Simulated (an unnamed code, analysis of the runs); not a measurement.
# Cost against accuracy: 1,4-phenylene with thiolate ends, between Au (111) faces with adatoms, part 5 of 5

Which setting matters most for the conductance?

The experiment to be reproduced. STM junctions of 1,4-benzenedithiol between gold under a temperature difference gave a thermopower of +8.7 μV/K at room temperature (Reddy et al., Science (2007), as cited in arXiv:1509.02817). A mean conductance of 0.011 G0 was reported over several thousand break junctions of 1,4-benzenedithiol on gold, and other work gave 0.011 to 0.015 G0 (as cited in arXiv:0907.4674).

unnamed code; DFT PBE, plane waves, PAW; relaxation of a junction, electrodes held but for their tips (the session's first sound run).

So far, conductance of the junction (G₀): step 3 (the open system, setting PBE, 4x4, 420 eV, cutoff 420 eV) 0.507; step 11 (k-mesh 2×2×1) 0.490; step 13 (k-mesh 6×6×1) 0.530; step 15 (cutoff 280 eV) 0.459; step 17 (cutoff 340 eV) 0.499.

## 20. Transmission between the leads, 86 atoms (continued)

Level of this step: DFT PBE, plane waves, PAW; transmission of a junction between electrodes (unnamed code).

Table of transmission, one spin by energy, zero at the Fermi level:

```tsv
energy (eV)	transmission, one spin
-0.420	0.310
-0.385	0.369
-0.350	0.445
-0.315	0.540
-0.245	0.771
-0.210	0.887
-0.175	0.959
-0.140	0.960
-0.105	0.885
-0.070	0.770
-0.035	0.647
0.000	0.530
0.035	0.424
0.070	0.331
0.105	0.268
0.140	0.217
0.175	0.177
0.210	0.141
0.245	0.136
0.315	0.204
0.350	0.252
0.385	0.172
0.420	0.0880
```

The conductance is 0.539 G₀. The conductance lies +6.2 % from that of the first transmission run. The lead's Hamiltonian steps by 23.3 meV, which the program lets pass, though it counts in the error estimate. The largest term of the program's error estimate is 28 %, from the steps of its leads' Hamiltonians or their offsets.

## 21. Side by side

Times are for 1 × NVIDIA GB200 with 16 threads of Arm Neoverse V2, shared host. Results by setting:

```tsv
no.	setting	conductance at 300 K (G₀)	step of the lead's Hamiltonian (meV)	time	memory (GiB)
1	PBE, 4x4, 420 eV	0.5074	39.1	2.4 min	10
2	LDA	0.5690	36.1	2.6 min	9.6
3	RPBE	0.4785	40.7	2.8 min	9.9
4	Gamma alone	0.5350	241.3	12 s	5.6
5	mesh 2x2	0.4899	44.6	66 s	6.6
6	mesh 6x6	0.5297	47.9	4.2 min	14
7	cutoff 280 eV	0.4590	39.2	72 s	4.6
8	cutoff 340 eV	0.4990	39.2	96 s	5.2
9	three more layers	0.5389	23.3	2.2 min	9.6
```

The runs together. The transmission by energy, zero at the Fermi level:

```tsv
energy (eV)	PBE, 4x4, 420 eV	RPBE	Gamma alone	mesh 6x6	cutoff 280 eV	three more layers
-0.420	0.569	0.587	0.466	0.593	0.629	0.310
-0.350	0.762	0.790	0.576	0.782	0.827	0.445
-0.315	0.857	0.886	0.652	0.876	0.914	0.540
-0.245	0.987	0.987	0.840	0.993	0.992	0.771
-0.175	0.934	0.886	0.993	0.888	0.868	0.959
-0.105	0.740	0.705	0.879	0.687	0.670	0.885
-0.070	0.648	0.612	0.745	0.613	0.586	0.770
0.000	0.504	0.474	0.514	0.529	0.456	0.530
0.070	0.377	0.354	0.386	0.456	0.334	0.331
0.105	0.321	0.300	0.356	0.406	0.281	0.268
0.175	0.234	0.219	0.372	0.312	0.232	0.177
0.245	0.174	0.166	0.536	0.186	0.161	0.136
0.315	0.218	0.184	0.877	0.135	0.254	0.204
0.350	0.290	0.251	0.942	0.120	0.348	0.252
0.385	0.377	0.346	0.887	0.109	0.347	0.172
0.420	0.286	0.312	0.651	0.0989	0.205	0.0880
```

The runs together. Open channels of the lead against energy, zero at the Fermi level:

```tsv
energy (eV)	PBE, 4x4, 420 eV	RPBE	Gamma alone	mesh 6x6	cutoff 280 eV	three more layers
-0.420	5.81	5.81	7	6.42	6.56	6.56
-0.385	6.56	6.44	7	6.42	6.56	6.56
-0.350	6.56	6.56	7	6.75	6.44	6.56
-0.315	6.44	6.44	7	6.72	6.56	7.31
-0.280	6.56	6.44	7	7.42	7.69	7.69
-0.245	7.69	7.69	7	7.42	7.69	7.69
-0.210	7.69	7.69	7	7.42	7.69	7.69
-0.175	7.69	7.44	7	7.25	7.69	7.69
-0.140	7.69	7.44	6	7.19	7.69	7.69
-0.105	7.69	7.69	6	7.08	7.69	7.69
-0.070	7.69	7.56	6	7.25	7.69	7.69
-0.035	7.69	7.69	6	7.25	7.44	7.69
0.000	7.56	7.69	6	7.25	7.69	7.69
0.035	7.44	7.44	6	7.25	7.69	7.69
0.070	7.69	7.69	6	7.03	7.69	7.44
0.105	7.69	7.69	6	7.19	7.69	7.69
0.140	7.69	7.69	6	7.25	7.69	7.69
0.175	7.69	7.69	6	7.14	7.31	7.69
0.210	7.69	7.69	6	7.25	7.69	7.31
0.245	7.69	7.69	6	7.25	7.31	7.31
0.280	7.31	7.31	6	7.25	7.31	7.31
0.315	7.31	7.31	6	7.25	7.31	7.31
0.350	7.06	7.06	6	7.25	7.06	7.31
0.385	7.31	7.31	6	7.25	7.31	7.31
0.420	7.31	7.31	6	7.25	7.31	7.31
```

## 22. Landauer integrals, 86 atoms

This step: Landauer integrals over the computed T(E), interpolated linearly between its energies (analysis of the runs above).

The thermopower is 40.1 μV/K. The Lorenz ratio is 0.96, where the Wiedemann-Franz law gives 1. These values rest on a semilocal level alignment and on the mesh across the current.

## 23. Results

| Property | Result |
| --- | --- |
| conductance, PBE, 4x4, 420 eV | 0.507 G₀ |
| thermopower, PBE, 4x4, 420 eV | 28.0 μV/K |
| conductance, LDA | 0.569 G₀ |
| thermopower, LDA | 27.0 μV/K |
| conductance, RPBE | 0.478 G₀ |
| thermopower, RPBE | 28.3 μV/K |
| conductance, Gamma alone | 0.535 G₀ (one error term of 226 %, so a rough value at best) |
| thermopower, Gamma alone | 33.2 μV/K (rough, as the conductance is) |
| conductance, mesh 2x2 | 0.490 G₀ (one error term of 171 %, so a rough value at best) |
| thermopower, mesh 2x2 | 30.1 μV/K (rough, as the conductance is) |
| conductance, mesh 6x6 | 0.530 G₀ (one error term of 51 %, so a rough value at best) |
| thermopower, mesh 6x6 | 16.1 μV/K (rough, as the conductance is) |
| conductance, cutoff 280 eV | 0.459 G₀ (one error term of 93 %, so a rough value at best) |
| thermopower, cutoff 280 eV | 28.7 μV/K (rough, as the conductance is) |
| conductance, cutoff 340 eV | 0.499 G₀ |
| thermopower, cutoff 340 eV | 28.2 μV/K |
| conductance, three more layers | 0.539 G₀ |
| thermopower, three more layers | 40.1 μV/K |
| thermopower, measured | 8.7 μV/K (Reddy et al., Science (2007), as cited in arXiv:1509.02817) |
| conductance, measured | 0.011 to 0.015 G₀ (as cited in arXiv:0907.4674) |

In words: The computed thermopower of 28 μV/K stands against 8.7 μV/K measured, 3.2 times the nearest measured value. The computed conductance of 0.51 G₀ stands against 0.011 to 0.015 G₀ measured, 34 times the nearest measured value. One ideal geometry is set against a histogram over many junctions. Against the base run the conductance moves most with LDA (12 %), cutoff 280 eV (10 %) and three more layers (6 %), and least with cutoff 340 eV (1.7 %). Among the settings finer than the base, three more layers moves it by 6.2 % and mesh 6x6 moves it by 4.4 %, so the base run is not converged to a few per cent. The thicker cell was relaxed anew, so its change holds a change of geometry too. The thermopower takes values from 16 to 40 μV/K over these settings. In the first junction the transmission at the Fermi level is large, so states of the bridge and its contacts reach the Fermi level; how far they do hangs on a level alignment that a semilocal functional gives only roughly. The mesh of 4 × 4 points across the current is coarse: where the lead's channel count steps, T(E) can show bumps that belong to the mesh. Transport is coherent and elastic here: the atoms are frozen, so scattering by vibrations plays no part. The free region is short: held atoms still bear up to 0.8 eV/Å after a relaxation. Spin-orbit coupling is left out, which matters for the bands of heavy atoms. In 8 runs the program finds the step of the lead's Hamiltonian too large, so longer leads may change the transmission. One term of the program's error estimate for a conductance, of a junction or of the perfect wire, reaches 226 % in this session. A cell with an odd number of electrons ran without spin; a level of the scatterer near the Fermi level could split if spin were allowed. The program marked the mesh across the current as unconverged (Gamma alone): one point across may be too few, as where atoms come near their images or a face has no vacuum.

[Logs are printed without paths, hosts, clocks, repeated set-up lines and the standing remarks that a program may print on its own settings, such as how far it seeks lower states.]

[Hosts, paths, dates, database ids (printed as entryN), source tags and the programs' standing remarks are cut or masked in the printed files.]
